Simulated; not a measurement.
# Optical response of a layer of WS2 (model structure)

Aim: how much light one layer of WS2 (model structure) absorbs, and at which energies. The cell was made here by substitution or stacking, whether or not such a phase is known.

Program: an electronic-structure code. Level of theory: DFT, PBE, plane-wave PAW, default files, scalar-relativistic, independent-particle optical response without local fields. Results are calculated unless marked as measured.

Most raw output is cut from this account.

### 1. Set-up

The cell holds 3 atoms: 1 W and 2 S. Cell: a = 3.223 Å, b = 3.223 Å, c = 30.084 Å, α = 90.0°, β = 90.0°, γ = 60.0°. All Mo replaced by W in a single layer of MoS2. Vacuum lies along c. The height across the vacuum is the one that the program set for its solve, not the one typed.

### 2. Relaxation

Spectra hang on bond lengths, so the cell is first brought to its minimum.

This step: DFT, PBE, plane-wave PAW, default files, scalar-relativistic, relaxation.

input.yaml reads:

```yaml
crystal:
  lattice:
    - [3.22250549, 0.0, 0.0]
    - [1.61125275, 2.79077163, 0.0]
    - [0.0, 0.0, 19.08115]
  atoms:
    - { symbol: W, position: [0.66666667, 0.66666667, 0.50016434] }
    - { symbol: S, position: [0.0, 0.0, 0.41766492] }
    - { symbol: S, position: [0.0, 0.0, 0.58233508] }
  periodic: [true, true, false]
kpoints:
  mp_grid: { grid: [10, 10, 1] }
scf:
  occupations: { method: fermi_dirac, width: 0.05 }
hamiltonian:
  xc: pbe
  pseudopotentials: { kind: paw }
output:
  forces: true
  stress: true
relax:
  f_tol: 0.02
  max_steps: 50
  cell: {}
```

Launch:

```sh
$ dft run input.yaml --threads 4 --pin off --max-ram 8192MiB --backend cpu --events-out ev --progress --plain --runs-dir out
```

The job ended after 3.1 s (4 threads of AMD EPYC 9R45, shared host; peak memory 0.58 GiB).

With the open boundary the program solves in a cell lengthened to 30.1 Å along the normal; volumes below are of that cell.

Relaxation path:

| step | energy less that of the first step (eV) | largest force component (eV/Å) | volume (Å³) |
| --- | --- | --- | --- |
| 1 | 0.0000 | 0.2766 | 270.56 |
| 2 | -0.0135 | 0.0406 | 262.86 |
| 3 | -0.0146 | 0.0178 | 264.85 |
| 4* | -0.0144 | 0.0178 | 264.85 |

Relaxation steps marked * repeat the geometry before them on a plane-wave basis chosen anew for their cell, so energy and pressure can jump there.

Forces are held to the 6 operations that the run works with; a distortion that breaks them can't arise in this run.

| cell as run | before | after | change |
| --- | --- | --- | --- |
| a (Å) | 3.223 | 3.188 | -1.1 % |
| b (Å) | 3.223 | 3.188 | -1.1 % |

The relaxed structure:

```xyz
3
Lattice="3.1884 0.0000 0.0000 1.5942 2.7612 0.0000 0.0000 0.0000 30.0842" Properties=species:S:1:pos:R:3
W     3.1884    1.8408    9.5416
S     0.0000    0.0000    7.9717
S     0.0000    0.0000   11.1115
```

The relaxation ends with a largest force component of 0.018 eV/Å.

### 3. Ground state and bands

First the ground state: is it a metal or has it a gap?

This step: DFT, PBE, plane-wave PAW, default files, scalar-relativistic, ground state.

The cell differs from the one that the last finished run ended in (c 30.084 → 18.140 Å).

input.yaml reads:

```yaml
crystal:
  lattice:
    - [3.1883564018, -2.9e-09, 0.0]
    - [1.5941782034, 2.7611976389, 0.0]
    - [0.0, 0.0, 18.14]
  atoms:
    - { symbol: W, position: [0.6666666667, 0.6666666667, 0.5000003343] }
    - { symbol: S, position: [0.0, 0.0, 0.4134561633] }
    - { symbol: S, position: [0.0, 0.0, 0.5865438367] }
kpoints:
  mp_grid: { grid: [10, 10, 1] }
  band_path:
    path:
      - [0.0, 0.0, 0.0]
      - [0.0, -0.5, 0.0]
      - [0.33333333, -0.33333333, 0.0]
      - [0.0, 0.0, 0.0]
    npoints: 20
scf:
  occupations: { method: fermi_dirac, width: 0.05 }
  n_extra_bands: 7
hamiltonian:
  xc: pbe
  pseudopotentials: { kind: paw }
output:
  forces: true
  stress: true
  populations: true
  write_bands: true
```

The job ended after 1 s (4 threads; peak memory 0.52 GiB; 3.6 s of CPU time).

Numbers from this step:

* free energy: -12191.4370 eV
* Fermi energy: 0.8410 eV
* gap by band count: 2.029 eV
* electrons: 26
* symmetry operations: 12
* gap on the k-mesh: 2.029 eV
* gap on the path: 1.803 eV
* least direct gap on the path: 1.803 eV

There is a gap, 1.80 eV on the path, so no carriers' term is needed. The cell is left with forces up to 0.02 eV/Å after its relaxation.

The electronic bands at the labelled points (eV, zero at the Fermi level; v1 is the highest filled band, c1 the lowest empty one):

| point | v4 | v3 | v2 | v1 | c1 | c2 | c3 | c4 |
| --- | --- | --- | --- | --- | --- | --- | --- | --- |
| Γ | -3.05 | -2.58 | -2.58 | -0.99 | 1.92 | 1.92 | 2.07 | 2.07 |
| halfway | -3.63 | -2.97 | -2.60 | -1.80 | 1.36 | 1.58 | 2.19 | 3.12 |
| M | -4.35 | -3.07 | -2.23 | -1.87 | 1.87 | 2.32 | 3.07 | 3.74 |
| halfway | -4.37 | -3.74 | -3.08 | -1.39 | 1.55 | 2.58 | 2.86 | 3.80 |
| K | -4.83 | -4.18 | -3.31 | -0.96 | 0.85 | 2.39 | 3.06 | 4.53 |
| halfway | -4.38 | -3.23 | -2.31 | -1.81 | 1.07 | 1.83 | 2.02 | 3.57 |
| Γ | -3.05 | -2.58 | -2.58 | -0.99 | 1.92 | 1.92 | 2.07 | 2.07 |

### 4. Spectrum

With the density converged, the vertical transitions are summed over the zone.

This step: DFT, PBE, plane-wave PAW, default files, scalar-relativistic, independent-particle optical response without local fields.

input.yaml, the sections that differ from step 3:

```yaml
kpoints:
  mp_grid: { grid: [10, 10, 1] }
scf:
  occupations: { method: fixed }
output:
  optics:
    e_range: [0, 15]
    de: 0.05
    sigma: 0.1
    nscf_kmesh: { grid: [18, 18, 1] }
    bands: { spectra_wanted_up_to: 15 }
# crystal, hamiltonian: as in step 3
```

The job ended after 7.4 s (4 threads; peak memory 1 GiB; 28 s of CPU time).

Numbers from this step:

- static polarisability along x: 6.594 Å
- onset (0.5 % absorbance, or the direct gap if higher): 1.803 eV
- strongest absorbance peak: 3.045 eV
- peak absorbance: 25.03 %
- least direct gap on the mesh: 1.803 eV
- bands summed: 49
- spectra valid up to: 20.32 eV
- program's estimate of the k-sum error in Im epsilon: 0.08 %
- electrons in the f-sum: 21.11

The absorbance of the free sheet, E ∥ x or y has structure finer than the step of the table below, so its rows give means over 0.5 eV, whole bins alone (the curve runs from 0 to 15 eV). Peaks (eV: height): 3.05: 25.0, 4.10: 19.0, 5.70: 18.0, 6.60: 18.6, 7.35: 17.1, 10.25: 14.6, 11.30: 16.5.

The absorbance of the free sheet, E ∥ x or y by photon energy; means over each step:

photon energy (eV), absorbance of the free sheet, E ∥ x or y (%) and a bar from the least value:
```
      1.0        0.0 
      1.5        0.1 
      2.0        3.7 #####
      2.5        7.1 ##########
      3.0       20.6 ##############################
      3.5       12.6 ##################
      4.0       14.5 #####################
      4.5       16.8 ########################
      5.0       16.2 ########################
      5.5       15.7 #######################
      6.0       14.8 ######################
      6.5       15.6 #######################
      7.0       14.5 #####################
      7.5       12.2 ##################
      8.0        9.6 ##############
      8.5       11.5 #################
      9.0        8.8 #############
      9.5       10.6 ###############
     10.0       12.7 ##################
     10.5       11.7 #################
     11.0       13.6 ####################
     11.5       12.9 ###################
     12.0       11.4 #################
     12.5       10.9 ################
     13.0       10.9 ################
     13.5        8.4 ############
     14.0        8.9 #############
     14.5        7.0 ##########
```

The Im polarisability per area, E ∥ x or y has structure finer than the step of the table below, so its rows give means over 0.5 eV, whole bins alone (the curve runs from 0 to 15 eV). Peaks (eV: height): 3.05: 17.7, 4.10: 9.12.

The Im polarisability per area, E ∥ x or y by photon energy; means over each step:

photon energy (eV), Im polarisability per area, E ∥ x or y (Å) and a bar:
```
      1.0        0.0 
      1.5        0.1 
      2.0        3.0 ######
      2.5        4.9 ###########
      3.0       14.0 ##############################
      3.5        6.6 ##############
      4.0        6.8 ###############
      4.5        7.1 ###############
      5.0        6.2 #############
      5.5        5.4 ############
      6.0        4.6 ##########
      6.5        4.5 ##########
      7.0        3.9 ########
      7.5        3.0 ######
      8.0        2.1 ####
      8.5        2.4 #####
      9.0        1.7 ####
      9.5        2.0 ####
     10.0        2.3 #####
     10.5        2.0 ####
     11.0        2.3 #####
     11.5        2.1 ####
     12.0        1.7 ####
     12.5        1.6 ###
     13.0        1.5 ###
     13.5        1.1 ##
     14.0        1.1 ##
     14.5        0.8 ##
```

Re polarisability per area, E ∥ x or y against photon energy:

photon energy (eV), Re polarisability per area, E ∥ x or y (Å) and a bar from the least value:
```
      0.0        6.6 ###################
      0.5        6.7 ####################
      1.0        7.2 #####################
      1.5        8.5 #######################
      2.0        9.4 #########################
      2.5       12.0 ##############################
      3.0        7.7 #####################
      3.5        0.3 #######
      4.0        5.1 ################
      4.5        1.5 #########
      5.0       -0.9 ####
      5.5        0.1 ######
      6.0       -1.0 ####
      6.5        0.2 #######
      7.0       -2.0 ##
      7.5       -3.2 
      8.0       -1.2 ####
      8.5       -1.1 ####
      9.0       -0.8 #####
      9.5       -0.4 #####
     10.0       -0.5 #####
     10.5       -1.0 ####
     11.0       -0.6 #####
     11.5       -1.8 ###
     12.0       -0.9 #####
     12.5       -1.5 ###
     13.0       -1.4 ####
     13.5       -1.5 ###
     14.0       -1.4 ####
     14.5       -1.3 ####
     15.0       -1.1 ####
```

### 5. Static response with local fields

A static field by perturbation theory: the induced potential is included, and the Born charges come with it.

This step: DFT, PBE, plane-wave PAW, default files, scalar-relativistic, static field response by perturbation theory with local fields.

input.yaml, the sections that differ from step 4:

```yaml
crystal:
  lattice:
    - [3.1883564018, -2.9e-09, 0.0]
    - [1.5941782034, 2.7611976389, 0.0]
    - [0.0, 0.0, 18.14]
  atoms:
    - { symbol: W, position: [0.6666666667, 0.6666666667, 0.5000003343] }
    - { symbol: S, position: [0.0, 0.0, 0.4134561633] }
    - { symbol: S, position: [0.0, 0.0, 0.5865438367] }
  periodic: [true, true, false]
dielectric: {}
# kpoints, scf, hamiltonian: as in step 4
# output: removed
```

It took 11 s on 4 threads; peak memory 1.1 GiB; 41 s of CPU time.

Read-outs, printed or worked out from the files:

* static polarisability along x: 6.273 Å

Polarisability per area with local fields (Å):

```
6.27 0.00 0.00
0.00 6.27 0.00
0.00 0.00 0.40
```

Diagonal elements. Born, by row:

| atom | Z*xx (e) | Z*yy (e) | Z*zz (e) |
| --- | --- | --- | --- |
| W1 | -0.498 | -0.498 | -0.049 |
| S2 | 0.249 | 0.249 | 0.025 |
| S3 | 0.249 | 0.249 | 0.025 |

The principal values of the polarisability per area with local fields are 0.40, 6.27 and 6.27 Å.

### 6. Outcome

```json
{"gap on the path": "1.80 eV", "least direct gap on the path": "1.80 eV", "static polarisability along x": "6.59 Å", "onset (0.5 % absorbance, or the direct gap if higher)": "1.80 eV", "strongest absorbance peak": "3.05 eV", "peak absorbance": "25.0 %", "static polarisability along x (static response with local fields)": "6.27 Å"}
```

**Reading.** At this level (PBE, independent particles) the WS2 sheet has a static in-plane polarisability of 6.59 Å (6.27 Å with local fields) and absorbs 4.1 % of green light at normal incidence. The gap on the path is direct, 1.80 eV. Lines 0.1 eV wide carry a tail of absorption under the direct gap, past the threshold already at 1.71 eV. In the base run the highest peak of the absorbance is 25.0 % of normally incident light, at 3.05 eV (E ∥ x, up to 15 eV). With local fields and the functional's kernel the static response is 6.27 against 6.59 for independent particles (-5 %). In the base spectrum excitons and phonon-assisted transitions are missing, and so are local fields; PBE gaps are as a rule too small, which pulls the onset down and the polarisability up. In the base run ε includes the program's bounded estimate of what the bands above those summed add. Spin-orbit coupling is left out although heavy atoms are present. In the base run the cell is 18.1 Å high, and the in-plane polarisability is (ε − 1) times that height over 4π; a run in another cell uses its own height.

[Logs are printed without paths, hosts, clocks, repeated set-up lines and the standing remarks that a program may print on its own settings, such as how far it seeks lower states.]

[Hosts, paths, dates, database ids (printed as entryN), source tags and the programs' standing remarks are cut or masked in the printed files.]
